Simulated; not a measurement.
**Preparing Li2TeO3 (C2/m) as a host crystal**

Aim: the runs on the perfect crystal Li2TeO3 (C2/m) that a defect calculation needs first.

Method: plane-wave PAW DFT, LDA; single point of the host's primitive cell on a dense mesh, in the first sound run; inputs show where later runs differ.

Report form: the programs' logs are mostly left out.

### Step 1. The structure

Symmetry: C2/m, No. 12, monoclinic system. Conventional cell: a = 4.709 Å, b = 9.516 Å, c = 13.186 Å, α = 90.00°, β = 94.39°, γ = 90.00°. Nearest to Li lie 4 O at 1.89 to 1.94 Å. Nearest to Te lie 3 O at 1.86 to 1.87 Å. O has 1 Te at 1.87 Å and 2 Li at 1.89 Å nearest. O has 1 Te at 1.86 Å and 3 Li at 1.89 to 1.94 Å nearest. Farther neighbours and most contacts between anions are not listed.

### Step 2. Primitive cell on a dense mesh

A dense mesh gives the host's converged energy, against which the supercell's sampling is tested.

dense/input.yaml reads:

```yaml
crystal:
  lattice:
    - [2.3545687359, -4.758140047, -0.0022997514]
    - [2.3545687359, 4.758140047, -0.0022997514]
    - [-0.9960535404, 0.0, 13.1484130023]
  atoms:
    - { symbol: Li, position: [0.3701776376, 0.0547890779, 0.0677622436] }
    - { symbol: Li, position: [0.0547890779, 0.3701776376, 0.0677622436] }
    - { symbol: Li, position: [0.9452109221, 0.6298223624, 0.9322377564] }
    - { symbol: Li, position: [0.6298223624, 0.9452109221, 0.9322377564] }
    - { symbol: Te, position: [0.7370287959, 0.7370287959, 0.1654170254] }
    - { symbol: Te, position: [0.2629712041, 0.2629712041, 0.8345829746] }
    - { symbol: O, position: [0.6596911947, 0.6596911947, 0.8540104584] }
    - { symbol: O, position: [0.3403088053, 0.3403088053, 0.1459895416] }
    - { symbol: O, position: [0.9565149177, 0.6577592604, 0.0798612504] }
    - { symbol: O, position: [0.3422407396, 0.0434850823, 0.9201387496] }
    - { symbol: O, position: [0.6577592604, 0.9565149177, 0.0798612504] }
    - { symbol: O, position: [0.0434850823, 0.3422407396, 0.9201387496] }
basis:
  ecutwfc: 420
  xc_grid: 2
hamiltonian:
  xc: lda
kpoints:
  mp_grid: { grid: [7, 7, 2] }
scf:
  occupations: { method: fermi_dirac, width: 0.01 }
  max_iter: 80
```

Launch:

```bash
dft run input.yaml --threads 4 --pin off --max-ram 15073MiB --backend cpu --events-out ev --progress --plain --runs-dir out
```

Wall time 6.4 s (4 threads of Arm Neoverse V1, shared host); peak memory 0.84 GiB; 25 s of CPU time.

### Step 3. Self-consistent run

This step: plane-wave PAW DFT, LDA; single point of the defect-free supercell, a test of its k-points.

System of this step: Li2TeO3 (C2/m). The cell holds 192 atoms: 64 Li, 32 Te and 96 O. Cell: a = 16.261 Å, b = 27.316 Å, c = 21.235 Å, α = 83.1°, β = 60.2°, γ = 40.4°.

pristine.sampling/input.yaml reads:

```yaml
crystal:
  lattice:
    - [-0.9960535404, 9.516280094, 13.1484130023]
    - [7.4261678627, 0.0, 26.287626999]
    - [9.4182749435, 19.0325601879, -0.0091990056]
  atoms:
    - { symbol: Li, position: [0.348792303, 0.3594849703, 0.2467567086] }
    - { symbol: Li, position: [0.348792303, 0.3594849703, 0.4967567086] }
    - { symbol: Li, position: [0.848792303, 0.1094849703, 0.2467567086] }
    - { symbol: Li, position: [0.848792303, 0.1094849703, 0.4967567086] }
    - { symbol: Li, position: [0.0064865828, 0.0306378304, 0.0756038485] }
    - { symbol: Li, position: [0.0064865828, 0.0306378304, 0.3256038485] }
    - { symbol: Li, position: [0.5064865828, 0.2806378304, 0.0756038485] }
    - { symbol: Li, position: [0.5064865828, 0.2806378304, 0.3256038485] }
    - { symbol: Li, position: [0.4935134172, 0.2193621696, 0.1743961515] }
    - { symbol: Li, position: [0.4935134172, 0.2193621696, 0.4243961515] }
    - { symbol: Li, position: [0.9935134172, 0.4693621696, 0.1743961515] }
    - { symbol: Li, position: [0.9935134172, 0.4693621696, 0.4243961515] }
    - { symbol: Li, position: [0.151207697, 0.3905150297, 0.0032432914] }
    - { symbol: Li, position: [0.151207697, 0.3905150297, 0.2532432914] }
    - { symbol: Li, position: [0.651207697, 0.1405150297, 0.0032432914] }
    - { symbol: Li, position: [0.651207697, 0.1405150297, 0.2532432914] }
    - { symbol: Te, position: [0.2141941148, 0.4756114554, 0.1429029426] }
    - { symbol: Te, position: [0.2141941148, 0.4756114554, 0.3929029426] }
    - { symbol: Te, position: [0.7141941148, 0.2256114554, 0.1429029426] }
    - { symbol: Te, position: [0.7141941148, 0.2256114554, 0.3929029426] }
    - { symbol: Te, position: [0.2858058852, 0.2743885446, 0.1070970574] }
    - { symbol: Te, position: [0.2858058852, 0.2743885446, 0.3570970574] }
    - { symbol: Te, position: [0.7858058852, 0.0243885446, 0.1070970574] }
    - { symbol: Te, position: [0.7858058852, 0.0243885446, 0.3570970574] }
    - { symbol: O, position: [0.0971596319, 0.3784254132, 0.201420184] }
    - { symbol: O, position: [0.0971596319, 0.3784254132, 0.451420184] }
    - { symbol: O, position: [0.5971596319, 0.1284254132, 0.201420184] }
    - { symbol: O, position: [0.5971596319, 0.1284254132, 0.451420184] }
    - { symbol: O, position: [0.4028403681, 0.3715745868, 0.048579816] }
    - { symbol: O, position: [0.4028403681, 0.3715745868, 0.298579816] }
[... 156 atom lines left out ...]
    - { symbol: O, position: [0.711050995, 0.6844051277, 0.7191634168] }
    - { symbol: O, position: [0.711050995, 0.6844051277, 0.9691634168] }
    - { symbol: O, position: [0.4383268336, 0.740905958, 0.6055254975] }
    - { symbol: O, position: [0.4383268336, 0.740905958, 0.8555254975] }
    - { symbol: O, position: [0.9383268336, 0.990905958, 0.6055254975] }
    - { symbol: O, position: [0.9383268336, 0.990905958, 0.8555254975] }
basis:
  ecutwfc: 420
  xc_grid: 2
hamiltonian:
  xc: lda
kpoints:
  mp_grid: { grid: [1, 1, 1] }
scf:
  occupations: { method: fermi_dirac, width: 0.01 }
  max_iter: 80
```

Wall time 1.9 min (4 threads); peak memory 8.2 GiB; 7.4 min of CPU time.

This step gave:

```
energy over dense mesh : -2.23e-5 eV/atom
```

### Step 4. Defect free supercell relaxed from its symmetric sites

This cell, the one that will hold the defects, is built from the relaxed host. Its coarser k-points can move the atoms a little, so it is relaxed from the symmetric sites, as the reference for the test of stability.

This step: plane-wave PAW DFT, LDA; relaxation of the defect-free supercell from its symmetric sites.

pristine.symmetric/input.yaml, as its differences from pristine.sampling/input.yaml of step 3:

```diff
@@ -53 +53,12 @@
   max_iter: 80
+output:
+  forces: true
+relax:
+  f_tol: 0.01
+  max_steps: 60
+  escape_saddle: false
+checkpoint:
+  write: "../pristine.symmetric.run"
+  compress: false
+  write_wavefunctions: false
+  write_every: 100000
```

The job ended after 3.1 min (4 threads; peak memory 8.3 GiB; 12 min of CPU time).

Hardly anything moved in the relaxation; the energy changed by under 0.2 meV an atom.

### Step 5. Defect free supercell relaxed from displaced atoms

This step: plane-wave PAW DFT, LDA; relaxation of the defect-free supercell from random displacements, a test of the host's stability.

pristine.rattled/input.yaml, as its differences from pristine.symmetric/input.yaml of step 4:

```diff
@@ -57,6 +57,6 @@
   f_tol: 0.01
-  max_steps: 60
-  escape_saddle: false
+  max_steps: 120
+  random_displacement: { amplitude: 0.08, seed: 57 }
 checkpoint:
-  write: "../pristine.symmetric.run"
+  write: "../pristine.rattled.run"
   compress: false
```

It took 11 min on 4 threads; peak memory 8.3 GiB.

Step by step:

| step | energy less that of the first step (eV) | largest force component (eV/Å) |
| --- | --- | --- |
| 1 | 0.0000 | 5.3580 |
| 2 | -6.6186 | 1.0846 |
| 3 | -8.1723 | 0.0492 |
| 4 | -8.1724 | 0.0492 |
| 5 | -8.1827 | 0.0073 |
| 6 | -8.1827 | 0.0073 |

The atoms that moved most (Å, from the sites as typed, ahead of the random displacement, the mean shift of all atoms taken out):

```
 atom      dx      dy      dz  length
 Li60  -0.001   0.000  -0.020   0.020
 O178   0.000   0.000  -0.020   0.020
Li148  -0.001   0.002  -0.020   0.020
 O135   0.000   0.001  -0.019   0.019
  O96   0.000  -0.001  -0.019   0.019
Li103  -0.001   0.000  -0.019   0.019
Li150   0.000   0.000  -0.019   0.019
Li111  -0.001   0.001  -0.018   0.018
```

The relaxation ends 43 meV an atom lower than the displaced start, with a largest force component of 0.0073 eV/Å.

### Step 6. What came out

| Item | Value |
| --- | --- |
| supercell relaxed in its symmetry less the displaced and relaxed one | -0.001 eV |
| energy an atom at the zone centre alone less that on the dense mesh | 0.000 eV |

What this shows: Step 5: The energy fell by 8.183 eV from the randomly displaced start; against the sites as typed, Li60 ends farthest off, by 0.02 Å, once the mean shift is taken out. The displaced cell ends within 0.01 eV of the symmetric one relaxed in its symmetry, so no lower structure shows in this supercell. All at zero temperature.

[Logs are printed without paths, hosts, clocks, repeated set-up lines and the standing remarks that a program may print on its own settings, such as how far it seeks lower states.]

[Hosts, paths, dates, database ids (printed as entryN), source tags and the programs' standing remarks are cut or masked in the printed files.]

[Runs of the host that timed out are not shown.]

[For some hosts the program warned that the k-mesh of the response run may be too coarse for force constants and the static dielectric constant; such warnings are not always shown.]
